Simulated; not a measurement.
# Charge state −3 of V_Al in AlH3 (R-3c)

Wanted: the geometry of V_Al at charge −3 in AlH3 (R-3c), and the states that it brings. We take a cell of 64 host atoms with 1 Al taken out.

Method: plane-wave PAW DFT, PBEsol; relaxation and single points of a defect supercell at fixed charge in a uniform background.

## 1. The starting structure

The cell holds 63 atoms: 15 Al and 48 H. Cell: a = 9.317 Å, b = 9.317 Å, c = 9.317 Å, α = 55.6°, β = 55.6°, γ = 55.6°. It derives from AlH3 (space group R-3c). Nearest the centre at fractional (0.500, 0.500, 0.500): H23 at 1.72 Å, H28 at 1.72 Å, H38 at 1.72 Å, H13 at 1.72 Å, H56 at 1.72 Å, H43 at 1.72 Å, H39 at 3.09 Å, H21 at 3.09 Å. The cell carries charge −3.

Coordinates:

```xyz
63
Lattice="4.3455 2.5088 7.8505 -4.3455 2.5088 7.8505 0.0000 -5.0177 7.8505" Properties=species:S:1:pos:R:3 pbc="T T T"
Al    0.0000    0.0000    5.8878
Al    0.0000    0.0000    0.0000
H    -0.7552    1.2008    4.9065
H     1.4175    0.0536    4.9065
H     0.6623    1.2544    6.8691
H    -1.4175   -0.0536    6.8691
H     0.7552   -1.2008    6.8691
H    -0.6623   -1.2544    4.9065
Al    0.0000   -2.5088    9.8131
Al    0.0000   -2.5088    3.9252
H    -0.7552   -1.3081    8.8318
H     1.4175   -2.4552    8.8318
H     0.6623   -1.2544   10.7944
H    -1.4175   -2.5625   10.7944
H     0.7552   -3.7096   10.7944
H    -0.6623   -3.7633    8.8318
Al   -2.1727    1.2544    9.8131
Al   -2.1727    1.2544    3.9252
H    -2.9279    2.4552    8.8318
H    -0.7552    1.3081    8.8318
H    -1.5104    2.5088   10.7944
H    -3.5902    1.2008   10.7944
H    -1.4175    0.0536   10.7944
H    -2.8350    0.0000    8.8318
Al   -2.1727   -1.2544   13.7383
Al   -2.1727   -1.2544    7.8505
H    -2.9279   -0.0536   12.7570
H    -0.7552   -1.2008   12.7570
H    -1.5104    0.0000   14.7196
H    -3.5902   -1.3081   14.7196
H    -1.4175   -2.4552   14.7196
H    -2.8350   -2.5088   12.7570
Al    2.1727    1.2544    9.8131
Al    2.1727    1.2544    3.9252
H     1.4175    2.4552    8.8318
H     3.5902    1.3081    8.8318
H     2.8350    2.5088   10.7944
H     0.7552    1.2008   10.7944
H     2.9279    0.0536   10.7944
H     1.5104    0.0000    8.8318
Al    2.1727   -1.2544   13.7383
Al    2.1727   -1.2544    7.8505
H     1.4175   -0.0536   12.7570
H     3.5902   -1.2008   12.7570
H     2.8350    0.0000   14.7196
H     0.7552   -1.3081   14.7196
H     2.9279   -2.4552   14.7196
H     1.5104   -2.5088   12.7570
Al    0.0000    2.5088   13.7383
Al    0.0000    2.5088    7.8505
H    -0.7552    3.7096   12.7570
H     1.4175    2.5625   12.7570
H     0.6623    3.7633   14.7196
H    -1.4175    2.4552   14.7196
H     0.7552    1.3081   14.7196
H    -0.6623    1.2544   12.7570
Al    0.0000    0.0000   17.6635
H    -0.7552    1.2008   16.6822
H     1.4175    0.0536   16.6822
H     0.6623    1.2544   18.6448
H    -1.4175   -0.0536   18.6448
H     0.7552   -1.2008   18.6448
H    -0.6623   -1.2544   16.6822
```

The host's dielectric constants go in as inputs: (4.97, 4.97, 5.17) for the electrons alone, (11.61, 11.61, 14.44) with the ions, computed on the host (DFPT, PBEsol).

The cell's shortest repeat is 8.7 Å.

## 2. Relaxation, PBEsol

Random displacements of about 0.05 Å break the site symmetry at the start, so that the relaxation can reach a distorted minimum if there is one. Forces are taken at the zone centre alone. The cell holds 3 electrons more than the neutral one, with a uniform background that keeps it neutral on the whole.

File qm3.relax/input.yaml:

```yaml
crystal:
  lattice:
    - [2.17272665, 1.25442433, 3.92522727]
    - [-2.17272665, 1.25442433, 3.92522727]
    - [0.0, -2.50884862, 3.92522728]
  atoms:
    - { symbol: Al, position: [0.5, 0.5, 0.5] }
    - { symbol: Al, position: [0.0, 0.0, 0.0] }
    - { symbol: H, position: [0.40241194, 0.75, 0.09758806] }
    - { symbol: H, position: [0.75, 0.09758806, 0.40241194] }
    - { symbol: H, position: [0.90241194, 0.59758806, 0.25] }
    - { symbol: H, position: [0.25, 0.90241194, 0.59758806] }
    - { symbol: H, position: [0.59758806, 0.25, 0.90241194] }
    - { symbol: H, position: [0.09758806, 0.40241194, 0.75] }
  supercell: [2, 2, 2]
  defects: [{ vacancy: 57 }]
total_charge: -3
basis:
  ecutwfc: 420
  xc_grid: 2
hamiltonian:
  xc: pbesol
kpoints:
  mp_grid: { grid: [1, 1, 1] }
scf:
  occupations: { method: fixed }
  max_iter: 100
output:
  forces: true
  charged_corrections:
    epsilon: [4.97, 4.97, 5.17]
    static_epsilon: [11.61, 11.61, 14.44]
relax:
  f_tol: 0.01
  max_steps: 80
  random_displacement: { amplitude: 0.05, seed: 2639 }
checkpoint:
  write: "../qm3.relax.run"
  compress: false
  write_wavefunctions: true
  write_every: 100000
```

Launch:

```
dft run input.yaml --threads 2 --pin off --max-ram 3768MiB --backend cpu --events-out ev --progress --plain --runs-dir out
```

Numbers of over 12 decimals in the logs are rounded to 6 here.

What it wrote:

```text
[... repeated set-up lines and file paths are left out, and long positions are rounded to six places ...]
Engine: dft, aarch64-unknown-linux-gnu
Pseudopotentials: kind: paw
Pseudopotential: Al, paw, valence charge 3, recommended cutoff 420 eV (normal), Al.paw
Pseudopotential: H, paw, valence charge 1, recommended cutoff 420 eV (normal), H.paw
Functional definition: PBEsol
  exchange = pbesol_x
  correlation = pbesol_c
Crystal: 63 atoms, lattice volume = 513.518 Å³
Basis set: ecut = 420 eV, 10017 PW (Γ), exchange–correlation on 128×128×128 points (8 copies of the dense FFT grid, shifted against one another)
Bands: 111, of which v1, the nominal top of the filled ones, is band 48 counted from 1 (47 counted from 0)
Symmetry: 1 space group operations
k-points: 1
Non-local potential: Al, projectors of the file, l = 0: 2, l = 1: 2, l = 2: 1
Non-local potential: H, projectors of the file, l = 0: 2, l = 1: 1
PAW form: soft (Blöchl's): semilocal exchange-correlation on the pseudo side does not see the compensation charge
PAW frozen core: Al, regenerated for the run's functional, and the local potential with it (the file was generated under x = pbe(κ = 0.804, μ = 0.219515), c = pbe(β = 0.066725))
PAW one-centre angular grid: Al, 110 points (default); XC on 64 Gauss nodes
PAW one-centre angular grid: H, 110 points (default); XC on 64 Gauss nodes
Initial density: superposition of atomic densities (neutral atoms scaled as one to the charged cell's electrons: chi_scale 0, normalization atom), corrected by the library's trained network
Initial wavefunctions: pseudopotential atomic-orbital guess
Functional: x = pbesol(κ = 0.804, μ = 0.123457), c = pbesol(β = 0.046)
SCF iter   1: F=—  HF=-8603.971130 eV  |F-HF|=—  |Δ(HF+E_count)|=         —  Δρ=1.27e-2  dr2=9.94e-1  ethr=1.77e-3  ⟨swp⟩=6.0  Hψ=374  notcnv=0  defer=56
preconditioner: auto → Resta (q_TF=auto, 2.063 Å⁻¹)  ε∞=2.9  [insulator: Δε(μ)=1.536 eV  Ē_g=11.555 eV  n_scr=70 (ndim 8)  ℏωp=16.1 eV  f_vac=0.000  ε∞_Penn≈2.9]
SCF iter   2: F=—  HF=-8603.703589 eV  |F-HF|=—  |Δ(HF+E_count)|=   2.68e-1  Δρ=6.00e-3  dr2=1.89e-1  ethr=1.04e-3  ⟨swp⟩=1.0  Hψ=119  notcnv=0  defer=56
SCF iter   3: F=—  HF=-8603.648123 eV  |F-HF|=—  |Δ(HF+E_count)|=   5.55e-2  Δρ=9.11e-4  dr2=5.39e-3  ethr=1.97e-4  ⟨swp⟩=3.0  Hψ=104  notcnv=0  defer=61
SCF iter   4: F=—  HF=-8603.648150 eV  |F-HF|=—  |Δ(HF+E_count)|=   2.62e-5  Δρ=2.03e-4  dr2=2.18e-4  ethr=5.61e-6  ⟨swp⟩=4.0  Hψ=170  notcnv=0  defer=61
SCF iter   5: F=—  HF=-8603.648421 eV  |F-HF|=—  |Δ(HF+E_count)|=   2.71e-4  Δρ=3.32e-5  dr2=1.02e-5  ethr=2.27e-7  ⟨swp⟩=3.0  Hψ=103  notcnv=0  defer=58
SCF iter   6: F=-8603.648424 eV  HF=-8603.648424 eV  |F-HF|=3.09e-7  |Δ(HF+E_count)|=   3.07e-6  Δρ=8.67e-6  dr2=3.99e-7  ethr=2.60e-9  ⟨swp⟩=5.0  Hψ=251  notcnv=0
SCF 1 converged in 6 iterations: F = -8603.648424 eV  dr2 = 3.99e-7
  greatest PAW one-centre occupation: 0.404 electrons in one spin orbital (limit 2), on the Al atom at site 48 (counted from 0), in its partial waves of l = 0
relax step   1: F+E_penalty+E_count = -8603.64842392 eV  Δ(F+E_penalty+E_count) = +0.000e0 eV  max|allowed force component| = 2.053e0 eV/Å  Δτ_max = 0.0000 Å  (6 SCF iters, dr2 threshold 2.50e-6 eV, accepted)
[... the SCF cycles and remarks between the steps are left out from here to the last step ...]
relax step   2: F+E_penalty+E_count = -8605.22698764 eV  Δ(F+E_penalty+E_count) = -1.579e0 eV  max|allowed force component| = 4.090e-1 eV/Å  Δτ_max = 0.1946 Å  (5 SCF iters, dr2 threshold 1.00e-4 eV, accepted)
relax step   3: F+E_penalty+E_count = -8605.33908015 eV  Δ(F+E_penalty+E_count) = -1.121e-1 eV  max|allowed force component| = 1.775e-1 eV/Å  Δτ_max = 0.0693 Å  (5 SCF iters, dr2 threshold 1.05e-5 eV, accepted)
relax step   4: F+E_penalty+E_count = -8605.34031613 eV  Δ(F+E_penalty+E_count) = -1.236e-3 eV  max|allowed force component| = 5.697e-2 eV/Å  Δτ_max = 0.0841 Å  (5 SCF iters, dr2 threshold 1.97e-6 eV, accepted)
relax step   5: F+E_penalty+E_count = -8605.36016011 eV  Δ(F+E_penalty+E_count) = -1.984e-2 eV  max|allowed force component| = 1.032e-2 eV/Å  Δτ_max = 0.0606 Å  (5 SCF iters, dr2 threshold 3.34e-7 eV, accepted)
SCF iter   1: F=—  HF=-8605.360708 eV  |F-HF|=—  |Δ(HF+E_count)|=         —  Δρ=5.23e-4  dr2=9.72e-4  ethr=9.59e-6  ⟨swp⟩=4.0  Hψ=204  notcnv=0  defer=60
SCF iter   2: F=—  HF=-8605.360511 eV  |F-HF|=—  |Δ(HF+E_count)|=   1.97e-4  Δρ=2.73e-4  dr2=2.63e-4  ethr=1.01e-6  ⟨swp⟩=1.0  Hψ=119  notcnv=0  defer=56
SCF iter   3: F=—  HF=-8605.360440 eV  |F-HF|=—  |Δ(HF+E_count)|=   7.12e-5  Δρ=1.05e-5  dr2=5.85e-7  ethr=2.74e-7  ⟨swp⟩=2.0  Hψ=79  notcnv=0  defer=56
SCF iter   4: F=—  HF=-8605.360637 eV  |F-HF|=—  |Δ(HF+E_count)|=   1.96e-4  Δρ=3.32e-6  dr2=5.12e-8  ethr=1.04e-10  ⟨swp⟩=4.0  Hψ=259  notcnv=0
SCF iter   5: F=-8605.360637 eV  HF=-8605.360637 eV  |F-HF|=6.08e-10  |Δ(HF+E_count)|=   2.72e-8  Δρ=4.70e-7  dr2=1.59e-9  ethr=5.34e-11  ⟨swp⟩=2.0  Hψ=218  notcnv=0
SCF 6 converged in 5 iterations: F = -8605.360637 eV  dr2 = 1.59e-9
relax step   6: F+E_penalty+E_count = -8605.36063662 eV  Δ(F+E_penalty+E_count) = -4.765e-4 eV  max|allowed force component| = 3.580e-3 eV/Å  Δτ_max = 0.0085 Å  (5 SCF iters, accepted)
NSCF: frozen V_eff on 1 k-points
the band table was solved once a step of the walk had ended and its energy, with any forces and stress, was formed, with the checks that follow a solve (793 applications of the Hamiltonian). They found nothing against the state; [...]
SCF converged after 5 iterations
Free energy (F): -8605.360637 eV
Harris-Foulkes:  -8605.360637 eV  (|F-HF|=6.08e-10)
Internal energy: -8605.360637 eV  (E = F + TS)
E sigma→0 (E₀):  -8605.360637 eV
Fermi energy:    1.491760 eV
--- Per-component energies (eV) ---
  E_band       = -181.685983
  E_kinetic    = 1047.871466
  E_local      = -680.162434  (includes V_loc(G=0)·N_el)
  E_nonlocal   = 219.676630
  E_hartree    = 171.481142
  E_xc         = -1042.762133
  E_vxc        = -1026.712950  (∫ρ·V_xc dr)
  E_paw        = -6845.678642  (= ΣΔE_a)
  E_vpaw       = -85.260513  (= ΣTr[D̂ρ^β])
  E_aug_tail   = -0.060386  (compensation charges beyond the density's cutoff)
  E_ewald      = -1476.013365
  E_core_change = 0.287085  (= ΣΔE_core)
  E_smearing   = -0.000000  (= −TS)
  E_closure    = 0.000000  (closes the sum)
  E_deformation_potential = -30.512212  (in the stress; not in F)
  Σ components = -8605.360637   (vs F -8605.360637, Δ=0.00e0)
--- Forces (eV/Å), atoms counted from 1 ---
  atom   1  Al    -0.00096504    -0.00018978    -0.00176597
  atom   2  Al    -0.00027731    -0.00022061     0.00067848
  [... 10 atoms left out ...]
  atom  13  H     -0.00017915    -0.00044434     0.00014054
  atom  14  H      0.00033887    -0.00038580    -0.00171014
  [... 6 atoms left out ...]
  atom  21  H     -0.00022867    -0.00089177    -0.00118488
  [... 1 atom left out ...]
  atom  23  H     -0.00056382     0.00048139    -0.00111394
  [... 3 atoms left out ...]
  atom  27  H      0.00049797    -0.00065580     0.00127735
  atom  28  H     -0.00012554    -0.00001711     0.00089762
  [... 9 atoms left out ...]
  atom  38  H     -0.00004916     0.00056870    -0.00122270
  atom  39  H     -0.00100653    -0.00013209    -0.00186529
  [... 3 atoms left out ...]
  atom  43  H      0.00066085    -0.00031494     0.00098784
  [... 12 atoms left out ...]
  atom  56  H     -0.00056590     0.00047104     0.00045591
  [... 7 atoms left out ...]
  max |Σ_I F_I| component: 2.84e-6 eV/Å
--- Charged-cell corrections in eV (Makov–Payne, q = -3.000 e, ε = [11.610, 11.610, 14.440]) ---
  F (periodic)     = -8605.360637  (uncorrected; the corrections below are reported, never added to it)
  E_corr1          = +1.871850  (monopole, q²α_M/2ε̄L, of the cell on which ε is isotropic)
  F Makov-Payne    = -8603.488787  (F + E_corr1; no measured alignment; for a localised charge, not one spread in a band: unchecked)
  no potential alignment in this run, which stands beside a crystal: run the host's input off dft write-host-input, and read the two finished runs by dft place-levels (neither reads a slab, a wire or a sheet, whose cell leaves a vacuum)
--- Band table (eV) ---
  k-point 0: bands = ["-7.8944", "-5.8439", "-5.8370", "-5.5077", [... 103 left out ...] "12.6252", "12.6419", "12.6952", "13.1678"]
--- Relaxed structure (6 steps of the walk, 6 accepted, 0 SCFs on fresh bases) ---
  F+E_penalty+E_count = -8605.36063662 eV   max|allowed force component| = 3.580e-3 eV/Å
  atoms:
    - { symbol: Al, position: [0.250468, 0.249648, 0.249741] }
    - { symbol: Al, position: [0.000409, -0.000385, -0.000311] }
    [... 10 atoms left out ...]
    - { symbol: H, position: [0.462009, 0.275281, 0.628135] }
    - { symbol: H, position: [0.125984, 0.450892, 0.799186] }
    [... 6 atoms left out ...]
    - { symbol: H, position: [0.451681, 0.799132, 0.125150] }
    [... 1 atom left out ...]
    - { symbol: H, position: [0.276182, 0.628108, 0.461293] }
    [... 3 atoms left out ...]
    - { symbol: H, position: [0.200890, 0.874141, 0.548427] }
    - { symbol: H, position: [0.371899, 0.538025, 0.723991] }
    [... 9 atoms left out ...]
    - { symbol: H, position: [0.628899, 0.461207, 0.275492] }
    - { symbol: H, position: [0.799979, 0.125139, 0.450874] }
    [... 3 atoms left out ...]
    - { symbol: H, position: [0.724649, 0.371187, 0.538116] }
    [... 12 atoms left out ...]
    - { symbol: H, position: [0.538862, 0.723817, 0.371236] }
    [... 7 atoms left out ...]
```

It took 14 s on 2 threads of Arm Neoverse V1, shared host; peak memory 0.54 GiB.

Step by step:

```csv
step,energy less that of the first step (eV),largest force component (eV/Å)
1,0.0000,2.0533
2,-1.5786,0.4090
3,-1.6907,0.1775
4,-1.6919,0.0570
5,-1.7117,0.0103
6,-1.7122,0.0036
```

The atoms that moved most (Å, from the sites as typed, ahead of the random displacement, the mean shift of all atoms taken out):

```csv
atom,dx,dy,dz,length
H13,0.146,-0.049,-0.073,0.170
H28,0.030,-0.151,0.072,0.170
H43,0.115,0.101,0.072,0.169
H23,-0.115,-0.101,-0.072,0.169
H56,-0.145,0.049,0.072,0.169
H38,-0.030,0.150,-0.072,0.169
H12,0.024,-0.089,-0.111,0.144
H31,-0.065,-0.066,0.110,0.144
```

The largest force component ends at 0.0036 eV/Å, within the tolerance of 0.01 eV/Å. The energy fell by 1.71 eV, counted from the randomly displaced start.

The atoms nearest to the centre after the run:

| atom | distance (Å) |
| --- | --- |
| H28 | 1.857 |
| H23 | 1.859 |
| H56 | 1.859 |
| H43 | 1.862 |
| H13 | 1.863 |
| H38 | 1.864 |
| H27 | 3.082 |
| H14 | 3.083 |
| H48 | 3.086 |
| H21 | 3.087 |
| Al25 | 3.089 |
| H52 | 3.089 |
| H39 | 3.090 |
| Al17 | 3.093 |
| Al49 | 3.093 |
| Al9 | 3.094 |

## 3. Levels and charges at this geometry

Defect states can disperse in a cell of this size, so the energy is taken again at a 2×2×2 shifted mesh, on the relaxed structure. This run also reports how far each state near the gap is spread.

The sampling is now a 2×2×2 shifted mesh.

File qm3.point/input.yaml:

```yaml
crystal:
  checkpoint: "../qm3.relax.run"
  host: checkpoint
total_charge: -3
basis:
  ecutwfc: 420
  xc_grid: 2
hamiltonian:
  xc: pbesol
kpoints:
  mp_grid: { grid: [2, 2, 2], shift: [0.5, 0.5, 0.5] }
scf:
  occupations: { method: fermi_dirac, width: 0.01 }
  max_iter: 100
output:
  forces: true
  eigenvalues: true
  charged_corrections:
    epsilon: [4.97, 4.97, 5.17]
    static_epsilon: [11.61, 11.61, 14.44]
    defect_position: [0.5, 0.5, 0.5]
  eigenstates: { localisation: true }
  populations: true
checkpoint:
  read: "../qm3.relax.run"
  write: "../qm3.point.run"
  compress: false
  write_wavefunctions: false
  write_every: 100000
```

What it wrote:

```text
[...]
crystal.checkpoint: the structure is that of <dir>, a `relax` run, at its step 6: its result, under pbesol at a charge of -3 e; 63 atoms read, 0 with a starting moment; crystal.structure_sha256 for this input is
[...]
Crystal: 63 atoms, lattice volume = 513.518 Å³
Basis set: ecut = 420 eV, 10017 PW (Γ), exchange–correlation on 128×128×128 points (8 copies of the dense FFT grid, shifted against one another)
Bands: 111, of which v1, the nominal top of the filled ones, is band 48 counted from 1 (47 counted from 0)
Symmetry: 1 space group operations
[...]
k-points: 4 of 8 (time reversal used)
[...]
iter 1 solved again at ethr=2.48e-5 eV; its pass at ethr=3.10e-3 eV (dr2=2.38e-2 eV) is discarded
[...]
SCF iter   6: F=-8606.321801 eV  HF=-8606.321801 eV  |F-HF|=1.56e-9  |Δ(HF+E_count)|=   2.56e-7  Δρ=1.10e-6  dr2=1.10e-8  ethr=1.04e-10  ⟨swp⟩=10.8  Hψ=2075  notcnv=0
SCF 1 converged in 6 iterations: F = -8606.321801 eV  dr2 = 1.10e-8
[...]
SCF converged after 6 iterations
Free energy (F): -8606.321801 eV
[...]
Internal energy: -8606.321801 eV  (E = F + TS)
E sigma→0 (E₀):  -8606.321801 eV
Fermi energy:    3.010605 eV
[...]
--- Forces (eV/Å), atoms counted from 1 ---
  atom   1  Al    -0.00090549    -0.00019125    -0.02055056
  atom   2  Al    -0.00037714    -0.00023282     0.00067929
  [... 10 atoms left out ...]
  atom  13  H     -0.04207930     0.10779693     0.09690795
  atom  14  H      0.03310343    -0.07391643    -0.00944777
  [... 6 atoms left out ...]
  atom  21  H     -0.08027220     0.00746874    -0.00854633
  [... 1 atom left out ...]
  atom  23  H      0.11414397    -0.01721083     0.09526196
  [... 3 atoms left out ...]
  atom  27  H     -0.04684036    -0.06577487     0.00870887
  atom  28  H      0.07260530     0.09042736    -0.09557968
  [... 9 atoms left out ...]
  atom  38  H     -0.07284375    -0.08989312     0.09519619
  [... 4 atoms left out ...]
  atom  43  H     -0.11407759     0.01750866    -0.09570530
  [... 4 atoms left out ...]
  atom  48  H      0.07985411    -0.00840499     0.00839261
  [... 7 atoms left out ...]
  atom  56  H      0.04133216    -0.10778744    -0.09602486
  [... 7 atoms left out ...]
  max |Σ_I F_I| component: 2.39e-7 eV/Å
[...]
F Makov-Payne    = n/a  (the rows are of the electrons' constant alone; dft place-levels tells what screens the charge)
[...]
--- Band table (eV) ---
[...]
[... further k-points left out ...]
--- Löwdin populations: 63 sites ---
  site symbol       q [e]
     0     Al      2.4146
     1     Al      2.4343
  [... 10 atoms left out ...]
    12      H      1.2147
    13      H      1.2114
  [... 6 atoms left out ...]
    20      H      1.2114
  [... 1 atom left out ...]
    22      H      1.2146
  [... 3 atoms left out ...]
    26      H      1.2114
    27      H      1.2147
  [... 9 atoms left out ...]
    37      H      1.2146
  [... 4 atoms left out ...]
    42      H      1.2146
  [... 4 atoms left out ...]
    47      H      1.2114
  [... 7 atoms left out ...]
    55      H      1.2146
  [... 7 atoms left out ...]
  spilling = 0.009312 (of n_electrons = 96.000000)
```

Elapsed: 25 s, on 2 threads; peak memory 0.94 GiB.

In the SCF lines HF is the Harris–Foulkes energy and dr2 the Hartree energy of the density residual, in eV; the loop may stop once dr2 is under the threshold and the program's other checks hold. Hψ counts applications of the Hamiltonian.

Under PBEsol at a 2×2×2 shifted mesh the largest force component on this structure is 0.11 eV/Å, so it isn't at rest in these settings.

States next to the filling edge at the first k-point, on the run's own zero (eigenstates.tsv). The participation number counts the atoms that a state is spread over, of 63; bands count from 0.

| spin | band | energy (eV) | occupation | participation | largest share on | share |
| --- | --- | --- | --- | --- | --- | --- |
| both | 42 | 0.735 | 2.00 | 32.4 | H21 | 0.05 |
| both | 43 | 1.265 | 2.00 | 26.6 | H28 | 0.07 |
| both | 44 | 1.428 | 2.00 | 16.2 | H38 | 0.16 |
| both | 45 | 1.428 | 2.00 | 16.2 | H56 | 0.14 |
| both | 46 | 1.540 | 2.00 | 13.9 | H38 | 0.15 |
| both | 47 | 1.540 | 2.00 | 13.9 | H43 | 0.17 |
| both | 48 | 4.219 | 0.00 | 40.8 | Al2 | 0.08 |
| both | 49 | 4.858 | 0.00 | 57.9 | Al42 | 0.03 |
| both | 50 | 4.859 | 0.00 | 57.9 | Al26 | 0.03 |
| both | 51 | 4.964 | 0.00 | 44.4 | Al1 | 0.06 |
| both | 52 | 5.701 | 0.00 | 53.6 | Al42 | 0.04 |

Under PBEsol at the first k-point of a 2×2×2 shifted mesh, the highest filled state is spread over 14 of 63 atoms, and the lowest empty one, 2.68 eV above it, is spread over 41 of 63 atoms.

Löwdin populations of the atoms near the centre, and their excess over far atoms of the same element, which can also hold differences between inequivalent host sites (the log counts sites from 0):

```
atom  distance from the centre (Å)  electrons  excess
 H28                          1.86      1.215  -0.001
 H23                          1.86      1.215  -0.001
 H56                          1.86      1.215  -0.001
 H43                          1.86      1.215  -0.001
 H13                          1.86      1.215  -0.001
 H38                          1.86      1.215  -0.001
 H27                          3.08      1.211  -0.004
 H14                          3.08      1.211  -0.004
```

(Part 1 of 2 ends here.)

[Logs are printed without paths, hosts, clocks, repeated set-up lines and the standing remarks that a program may print on its own settings, such as how far it seeks lower states.]

[Hosts, paths, dates, database ids (printed as entryN), source tags and the programs' standing remarks are cut or masked in the printed files.]

[A defect's name tells the site on which it was built; relaxed atoms can leave that site.]

[For some hosts the program warned that the k-mesh of the response run may be too coarse for force constants and the static dielectric constant; such warnings are not shown here.]
